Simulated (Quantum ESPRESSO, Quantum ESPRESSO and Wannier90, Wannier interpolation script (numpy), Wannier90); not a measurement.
# SiNi: intrinsic spin Hall effect

Aim: the intrinsic spin Hall conductivity of SiNi and its change with filling.

Method: PBE, plane waves, spinors with spin–orbit coupling; Wannier interpolation, in Quantum ESPRESSO and Wannier90.

**1. The starting structure**

Symmetry: Pnma, No. 62, orthorhombic system. The conventional cell has a = 5.173 Å, b = 3.338 Å, c = 5.605 Å, α = 90.00°, β = 90.00°, γ = 90.00°. Si has 6 Ni at 2.28 to 2.40 Å nearest. Nearest to Ni lie 6 Si at 2.28 to 2.40 Å. Farther neighbours are not listed.

The cell is taken from the Crystallography Open Database. 

**2. SCF on spinors**

Without spin–orbit coupling the spin Hall conductivity of a non-magnetic crystal vanishes, so the run uses two-component states. It also sets the energy scale for the windows of the Wannier step.

File scf.in:

```
&control
  calculation = 'scf', prefix = 'w', outdir = './tmp', pseudo_dir = './pseudo'
/
&system
  ibrav = 0, nat = 8, ntyp = 2
  ecutwfc = 74
  occupations = 'smearing', smearing = 'fd', degauss = 0.003675
  nbnd = 139
  noncolin = .true., lspinorb = .true.
/
&electrons
  conv_thr = 1e-09, mixing_beta = 0.4, mixing_mode = 'plain', electron_maxstep = 100
/
CELL_PARAMETERS angstrom
 5.17310000 0.00000000 0.00000000
 0.00000000 3.33810000 0.00000000
 0.00000000 0.00000000 5.60490000
ATOMIC_SPECIES
 Si 1.0 Si.upf
 Ni 1.0 Ni.upf
ATOMIC_POSITIONS crystal
 Si 0.32128000 0.75000000 0.08250000
 Si 0.17872000 0.25000000 0.58250000
 Si 0.82128000 0.75000000 0.41750000
 Si 0.67872000 0.25000000 0.91750000
 Ni 0.00779000 0.25000000 0.18752000
 Ni 0.49221000 0.75000000 0.68752000
 Ni 0.50779000 0.25000000 0.31248000
 Ni 0.99221000 0.75000000 0.81248000
K_POINTS automatic
 4 5 3 0 0 0
```

Started as:

```bash
$ OMP_NUM_THREADS=1 mpirun -n 8 pw.x -nk 8 -in scf.in > scf.out
```

What it wrote:

```text
[excerpt: banner, timings and solver notes left out]
Program PWSCF v.7.5 starts
     bravais-lattice index     =            0
     lattice parameter (alat)  =       9.7757  a.u.
     unit-cell volume          =     653.1526 (a.u.)^3
     number of atoms/cell      =            8
     number of atomic types    =            2
     number of electrons       =        88.00
     number of Kohn-Sham states=          139
     kinetic-energy cutoff     =      74.0000  Ry
     charge density cutoff     =     296.0000  Ry
     scf convergence threshold =      1.0E-09
     mixing beta               =       0.4000
     number of iterations used =            8  plain     mixing
     Exchange-correlation= PBE
                           (   1   4   3   4   0   0   0)
     Non magnetic calculation with spin-orbit
     celldm(1)=   9.775742  celldm(2)=   0.000000  celldm(3)=   0.000000
     celldm(4)=   0.000000  celldm(5)=   0.000000  celldm(6)=   0.000000
     crystal axes: (cart. coord. in units of alat)
               a(1) = (   1.000000   0.000000   0.000000 )
               a(2) = (   0.000000   0.645280   0.000000 )
               a(3) = (   0.000000   0.000000   1.083470 )
     reciprocal axes: (cart. coord. in units 2 pi/alat)
               b(1) = (  1.000000  0.000000  0.000000 )
               b(2) = (  0.000000  1.549714  0.000000 )
               b(3) = (  0.000000  0.000000  0.922960 )
     PseudoPot. # 1 for Si read from file:
     ./pseudo/Si.upf
     Pseudo is Norm-conserving + core correction, Zval =  4.0
     Generated using ONCVPSP code by D. R. Hamann
     PseudoPot. # 2 for Ni read from file:
     ./pseudo/Ni.upf
     Pseudo is Norm-conserving + core correction, Zval = 18.0
     Generated using ONCVPSP code by D. R. Hamann
     atomic species   valence    mass     pseudopotential
     Si                4.00     1.00000     Si( 1.00)
     Ni               18.00     1.00000     Ni( 1.00)
      8 Sym. Ops., with inversion, found ( 6 have fractional translation)
   Cartesian axes
     site n.     atom                  positions (alat units)
         1        Si     tau(   1) = (   0.3212800   0.4839603   0.0893863  )
         2        Si     tau(   2) = (   0.1787200   0.1613201   0.6311214  )
         3        Si     tau(   3) = (   0.8212800   0.4839603   0.4523488  )
         4        Si     tau(   4) = (   0.6787200   0.1613201   0.9940840  )
         5        Ni     tau(   5) = (   0.0077900   0.1613201   0.2031723  )
         6        Ni     tau(   6) = (   0.4922100   0.4839603   0.7449075  )
[... cut ...]
    25.1201  25.1201  25.1373  25.1373  25.8308  25.8308  25.8320  25.8320
    27.6322  27.6322  27.6400  27.6400  28.5161  28.5161  28.5249  28.5249
    29.6348  29.6371  29.6401
          k =-0.5000 0.6199 0.3077 (  6994 PWs)   bands (ev):
   -89.1130 -89.1130 -89.1130 -89.1130 -89.1117 -89.1117 -89.1117 -89.1117
   -50.9400 -50.9400 -50.9400 -50.9400 -50.9365 -50.9365 -50.9365 -50.9365
   -48.7665 -48.7665 -48.7664 -48.7664 -48.7602 -48.7602 -48.7602 -48.7602
   -48.7213 -48.7213 -48.7212 -48.7212 -48.7175 -48.7175 -48.7174 -48.7174
     5.3656   5.3656   5.3669   5.3669   6.7559   6.7559   6.7617   6.7617
     8.3253   8.3253   8.3291   8.3291   9.4237   9.4237   9.4245   9.4245
    10.9568  10.9568  10.9620  10.9620  11.3215  11.3215  11.3308  11.3308
    11.5076  11.5076  11.5315  11.5315  11.7009  11.7009  11.7043  11.7043
    12.1037  12.1037  12.1282  12.1282  12.2660  12.2660  12.2826  12.2826
    12.7152  12.7152  12.7221  12.7221  12.9110  12.9110  12.9419  12.9419
    13.1145  13.1145  13.1331  13.1331  13.4752  13.4752  13.4899  13.4899
    15.9348  15.9348  15.9363  15.9363  17.3855  17.3855  17.3869  17.3869
    18.1132  18.1132  18.1193  18.1193  19.6116  19.6116  19.6118  19.6118
    20.4987  20.4987  20.5047  20.5047  21.5105  21.5105  21.5222  21.5222
    21.8906  21.8906  21.9041  21.9041  23.2247  23.2247  23.2318  23.2318
    25.3028  25.3028  25.3101  25.3101  26.9221  26.9221  26.9351  26.9351
    28.6125  28.6125  28.6151  28.6151  29.4798  29.4798  29.4839  29.4839
    31.0178  31.0199  31.0271
     the Fermi energy is    14.9372 ev
!    total energy              =   -1376.17862318 Ry
     estimated scf accuracy    <          5.1E-10 Ry
     smearing contrib. (-TS)   =      -0.00121406 Ry
     internal energy E=F+TS    =   -1376.17740912 Ry
     The total energy is F=E-TS. E is the sum of the following terms:
     one-electron contribution =    -930.55934138 Ry
     hartree contribution      =     513.56567768 Ry
     xc contribution           =    -184.27904595 Ry
     ewald contribution        =    -774.90469947 Ry
     convergence has been achieved in  10 iterations
     XML data file, charge density, pseudopotentials, collected wavefunctions
     Called by init_run:
     Called by electrons:
     Called by c_bands:
     Called by *egterg:
     Called by h_psi:
                                        0.00s GPU  (     145 calls)
     General routines
     Parallel routines
=------------------------------------------------------------------------------=
   JOB DONE.
=------------------------------------------------------------------------------=
=------------------------------------------------------------------------------=
   JOB DONE.
=------------------------------------------------------------------------------=
```

Elapsed: 98 s, on 8 MPI ranks of AMD EPYC 7B13 (Zen 3), shared host; 13 min of CPU time.

This step gave:

* Fermi energy: 14.94 eV

The run, held to time reversal, converged; its Fermi energy lies at 14.94 eV on this program's zero.

**3. Reference path**

A path that lies mostly off the mesh serves as the test of the interpolation.

File bands.in:

```
&control
  calculation = 'bands', prefix = 'w', outdir = './tmp', pseudo_dir = './pseudo', verbosity = 'low'
/
&system
  ibrav = 0, nat = 8, ntyp = 2
  ecutwfc = 74
  occupations = 'smearing', smearing = 'fd', degauss = 0.003675
  nbnd = 139
  noncolin = .true., lspinorb = .true.
/
&electrons
  conv_thr = 1e-09, mixing_beta = 0.4, mixing_mode = 'plain', electron_maxstep = 100, diago_full_acc = .true.
/
CELL_PARAMETERS angstrom
 5.17310000 0.00000000 0.00000000
 0.00000000 3.33810000 0.00000000
 0.00000000 0.00000000 5.60490000
ATOMIC_SPECIES
 Si 1.0 Si.upf
 Ni 1.0 Ni.upf
ATOMIC_POSITIONS crystal
 Si 0.32128000 0.75000000 0.08250000
 Si 0.17872000 0.25000000 0.58250000
 Si 0.82128000 0.75000000 0.41750000
 Si 0.67872000 0.25000000 0.91750000
 Ni 0.00779000 0.25000000 0.18752000
 Ni 0.49221000 0.75000000 0.68752000
 Ni 0.50779000 0.25000000 0.31248000
 Ni 0.99221000 0.75000000 0.81248000
K_POINTS crystal_b
6
 0.00000000 0.00000000 0.00000000 10
 0.50000000 0.00000000 0.00000000 10
 0.50000000 0.50000000 0.00000000 10
 0.00000000 0.50000000 0.00000000 10
 0.00000000 0.00000000 0.00000000 10
 0.00000000 0.00000000 0.50000000 10
```

Started as:

```bash
$ OMP_NUM_THREADS=1 mpirun -n 8 pw.x -nk 8 -in bands.in > bands.out
```

What it wrote:

```text
[excerpt: banner, timings and solver notes left out]
[banner, memory and clock lines left out]
     bravais-lattice index     =            0
     lattice parameter (alat)  =       9.7757  a.u.
     unit-cell volume          =     653.1526 (a.u.)^3
     number of atoms/cell      =            8
     number of atomic types    =            2
     number of electrons       =        88.00
     number of Kohn-Sham states=          139
     kinetic-energy cutoff     =      74.0000  Ry
     charge density cutoff     =     296.0000  Ry
     Exchange-correlation= PBE
[...]
15.9703  15.9703  15.9703  15.9703  18.1965  18.1965  18.1965  18.1965
    19.3478  19.3478  19.3478  19.3478  20.4398  20.4398  20.4398  20.4398
    20.6230  20.6230  20.6230  20.6230  22.0535  22.0535  22.0535  22.0535
    22.8918  22.8918  22.8918  22.8918  23.3540  23.3540  23.3540  23.3540
    25.4742  25.4742  25.4742  25.4742  26.4658  26.4658  26.4658  26.4658
    27.3456  27.3456  27.3456  27.3456  28.0820  28.0820  28.0820  28.0820
    28.6496  28.6496  28.6496
     XML data file, pseudopotentials, collected wavefunctions
                                        0.00s GPU  (     278 calls)
                                        0.00s GPU  (     278 calls)
```

It took 2.9 min on 8 MPI ranks.

**4. States on the Wannier mesh**

This interface needs every point of a uniform mesh, without symmetry, and many empty states for the outer window.

File nscf.in:

```
&control
  calculation = 'nscf', prefix = 'w', outdir = './tmp', pseudo_dir = './pseudo', verbosity = 'low'
/
&system
  ibrav = 0, nat = 8, ntyp = 2
  ecutwfc = 74
  occupations = 'smearing', smearing = 'fd', degauss = 0.003675
  nbnd = 242
  noncolin = .true., lspinorb = .true.
  nosym = .true., noinv = .true.
/
&electrons
  conv_thr = 1e-09, mixing_beta = 0.4, mixing_mode = 'plain', electron_maxstep = 100, diago_full_acc = .true.
/
CELL_PARAMETERS angstrom
 5.17310000 0.00000000 0.00000000
 0.00000000 3.33810000 0.00000000
 0.00000000 0.00000000 5.60490000
ATOMIC_SPECIES
 Si 1.0 Si.upf
 Ni 1.0 Ni.upf
ATOMIC_POSITIONS crystal
 Si 0.32128000 0.75000000 0.08250000
 Si 0.17872000 0.25000000 0.58250000
 Si 0.82128000 0.75000000 0.41750000
 Si 0.67872000 0.25000000 0.91750000
 Ni 0.00779000 0.25000000 0.18752000
 Ni 0.49221000 0.75000000 0.68752000
 Ni 0.50779000 0.25000000 0.31248000
 Ni 0.99221000 0.75000000 0.81248000
K_POINTS crystal
36
 0.0000000000 0.0000000000 0.0000000000 0.02777778
 0.0000000000 0.0000000000 0.3333333333 0.02777778
 0.0000000000 0.0000000000 0.6666666667 0.02777778
 ... (the rest of the uniform mesh)
```

Started as:

```bash
$ OMP_NUM_THREADS=1 mpirun -n 8 pw.x -nk 8 -in nscf.in > nscf.out
```

What it wrote:

```text
[excerpt: banner, timings and solver notes left out]
[banner, memory and clock lines left out]
     bravais-lattice index     =            0
     lattice parameter (alat)  =       9.7757  a.u.
     unit-cell volume          =     653.1526 (a.u.)^3
     number of atoms/cell      =            8
     number of atomic types    =            2
     number of electrons       =        88.00
     number of Kohn-Sham states=          242
     kinetic-energy cutoff     =      74.0000  Ry
     charge density cutoff     =     296.0000  Ry
[...]
46.2656  46.2656  46.5463  46.5463  47.2912  47.2912  48.1218  48.1218
    48.3029  48.3029  48.6113  48.6113  48.9410  48.9410  49.8152  49.8152
    50.1545  50.1545  51.1621  51.1621  51.6611  51.6611  52.2871  52.2871
    52.3296  52.3296  52.6357  52.6357  52.9520  52.9520  53.1556  53.1556
    53.4915  53.4915
     the Fermi energy is    14.8738 ev
     (compare with:    14.9372 eV, computed in scf)
     XML data file, pseudopotentials, collected wavefunctions
                                        0.00s GPU  (     194 calls)
                                        0.00s GPU  (     194 calls)
```

Wall time 4.1 min (8 MPI ranks); 33 min of CPU time.

**5. The interface to Wannier90**

Overlaps between neighbouring points give spreads and the position operator; the spin matrices serve the spin current.

File pw2wan.in:

```
&inputpp
  outdir = './tmp', prefix = 'w', seedname = 'w'
  write_mmn = .true., write_amn = .true., write_spn = .true., spn_formatted = .true.
/
```

Started as:

```bash
$ OMP_NUM_THREADS=1 mpirun -n 8 pw2wannier90.x -in pw2wan.in > pw2wannier90.out
```

What it wrote:

```text
[excerpt: banner, timings and solver notes left out]
[banner, memory and clock lines left out]
     Reading nscf_save data
     ./tmp/w.save/
     IMPORTANT: XC functional enforced from input :
     Exchange-correlation= PBE
                           (   1   4   3   4   0   0   0)
     Any further DFT definition will be discarded
     Please, verify this is what you really want
     Reading collected, re-writing distributed wavefunctions
      Spin CASE ( non-collinear )
  Wannier mode is: standalone
  -----------------
  *** Reading nnkp
  -----------------
[...]
0.321280    0.483960    0.089386  1  1  1    1.000000
[... cut ...]
  *** Compute  A projections
  Number of local k points =       36
  AMN calculated
  ---------------
  *** Compute  M
  ---------------
  Number of local k points =       36
  MMN calculated
  ------------------
  *** Compute  Spin
  ------------------
  Number of local k points =       36
  SPIN calculated
  *** Orbital terms are not computed
  *** SHC terms are not computed
  ----------------
  *** Write bands
  ----------------
  *** Plot info is not printed
  *** Parity info is not printed
  ------------
  *** Stop pp
  ------------
     Internal routines:
     Internal routines:
```

Run time: 59 s. Hardware: 8 MPI ranks; 7.9 min of CPU time.

**6. Wannier90**

The subspace is chosen for smoothness across the zone with the frozen states kept; with no localisation steps the functions are the projections of the trial orbitals on that subspace.

File w.win:

```
num_wann = 104
num_bands = 210
exclude_bands = 1-32
dis_win_max = 52.84
dis_froz_max = 16.94
dis_num_iter = 100
dis_conv_tol = 1e-7
dis_mix_ratio = 0.8
num_iter = 0
conv_tol = 1e-6
conv_window = 4
num_print_cycles = 50
guiding_centres = true
spinors = true
spn_formatted = true
write_u_matrices = true
begin projections
f=0.321280,0.750000,0.082500:s;p
f=0.178720,0.250000,0.582500:s;p
f=0.821280,0.750000,0.417500:s;p
f=0.678720,0.250000,0.917500:s;p
f=0.007790,0.250000,0.187520:s;p;d
f=0.492210,0.750000,0.687520:s;p;d
f=0.507790,0.250000,0.312480:s;p;d
f=0.992210,0.750000,0.812480:s;p;d
end projections
begin unit_cell_cart
ang
 5.17310000 0.00000000 0.00000000
 0.00000000 3.33810000 0.00000000
 0.00000000 0.00000000 5.60490000
end unit_cell_cart
begin atoms_frac
Si 0.32128000 0.75000000 0.08250000
Si 0.17872000 0.25000000 0.58250000
Si 0.82128000 0.75000000 0.41750000
Si 0.67872000 0.25000000 0.91750000
Ni 0.00779000 0.25000000 0.18752000
Ni 0.49221000 0.75000000 0.68752000
Ni 0.50779000 0.25000000 0.31248000
Ni 0.99221000 0.75000000 0.81248000
end atoms_frac
mp_grid = 3 4 3
begin kpoints
 0.0000000000 0.0000000000 0.0000000000
 0.0000000000 0.0000000000 0.3333333333
 0.0000000000 0.0000000000 0.6666666667
 ... (the rest of the uniform mesh)
end kpoints
```

Started as:

```bash
$ OMP_NUM_THREADS=1 mpirun -n 8 wannier90.x w > wannier90.out
```

What it wrote:

```text
[excerpt: banners, tables of k-points and intermediate centres left out]
                                    SYSTEM
                                    ------
                              Lattice Vectors (Ang)
                    a_1     5.173100   0.000000   0.000000
                    a_2     0.000000   3.338100   0.000000
                    a_3     0.000000   0.000000   5.604900
                   Unit Cell Volume:      96.78724  (Ang^3)
                        Reciprocal-Space Vectors (Ang^-1)
                    b_1     1.214588   0.000000   0.000000
                    b_2     0.000000   1.882264   0.000000
                    b_3     0.000000   0.000000   1.121016
 *----------------------------------------------------------------------------*
 |   Site       Fractional Coordinate          Cartesian Coordinate (Ang)     |
 +----------------------------------------------------------------------------+
 | si   1   0.32128   0.75000   0.08250   |    1.66201   2.50357   0.46240    |
 | si   2   0.17872   0.25000   0.58250   |    0.92454   0.83452   3.26485    |
 | si   3   0.82128   0.75000   0.41750   |    4.24856   2.50357   2.34005    |
 | si   4   0.67872   0.25000   0.91750   |    3.51109   0.83452   5.14250    |
 | ni   1   0.00779   0.25000   0.18752   |    0.04030   0.83452   1.05103    |
[... cut ...]
  WF centre and spread   86  (  2.627241,  0.834525,  1.748120 )     0.55551323
  WF centre and spread   87  (  5.130442,  2.503575,  4.530142 )     1.99671395
  WF centre and spread   88  (  5.130442,  2.503575,  4.530142 )     1.99671395
  WF centre and spread   89  (  4.996741,  2.503575,  4.445574 )     1.93058369
  WF centre and spread   90  (  4.996741,  2.503575,  4.445574 )     1.93058369
  WF centre and spread   91  (  5.201946,  2.503575,  4.475017 )     1.90299882
  WF centre and spread   92  (  5.201946,  2.503575,  4.475017 )     1.90299882
  WF centre and spread   93  (  5.098905,  2.503575,  4.538917 )     1.86734260
  WF centre and spread   94  (  5.098905,  2.503575,  4.538917 )     1.86734260
  WF centre and spread   95  (  5.134631,  2.503575,  4.549797 )     0.54894827
  WF centre and spread   96  (  5.134631,  2.503575,  4.549797 )     0.54894827
  WF centre and spread   97  (  5.125435,  2.503575,  4.545541 )     0.55271293
  WF centre and spread   98  (  5.125435,  2.503575,  4.545541 )     0.55271293
  WF centre and spread   99  (  5.135954,  2.503575,  4.548987 )     0.53434530
  WF centre and spread  100  (  5.135954,  2.503575,  4.548987 )     0.53434530
  WF centre and spread  101  (  5.131380,  2.503575,  4.552703 )     0.53673724
  WF centre and spread  102  (  5.131380,  2.503575,  4.552703 )     0.53673724
  WF centre and spread  103  (  5.132409,  2.503575,  4.550570 )     0.55551322
  WF centre and spread  104  (  5.132409,  2.503575,  4.550570 )     0.55551322
  Sum of centres and spreads (269.001200,173.581200,291.454800 )   125.59401877
         Spreads (Ang^2)       Omega I      =    67.642381247
        ================       Omega D      =     0.010960808
                               Omega OD     =    57.940677126
    Final Spread (Ang^2)       Omega Total  =   125.594019180
 Writing checkpoint file w.chk... done
 *---------------------------------------------------------------------------*
 |                               PLOTTING                                    |
 *---------------------------------------------------------------------------*
 *===========================================================================*
 *===========================================================================*
 All done: wannier90 exiting
```

Wannier90's subspace iteration was stopped at its cap, which is common practice; the check of the interpolation is the first test of the model.

Read from the output:

```
gauge-invariant spread : 67.64 Å²
diagonal spread        : 0.01096 Å²
off-diagonal spread    : 57.94 Å²
total spread           : 125.6 Å²
```

[end of part 1 of 2]

[Logs and program files are shortened in this print: banners, set-up blocks, solver, clock and traceback lines can be left out without a mark of their own.]

[Logs are printed without paths, hosts, clocks, repeated set-up lines and the standing remarks that a program may print on its own settings, such as how far it seeks lower states.]

[Hosts, paths, dates, database ids (printed as entryN), source tags and the programs' standing remarks are cut or masked in the printed files.]

[Where a cell is said to come from a database of computed structures, the database is the Materials Project.]

[Lattice constants of own cells that a recipe calls measured were typed without a cited source.]
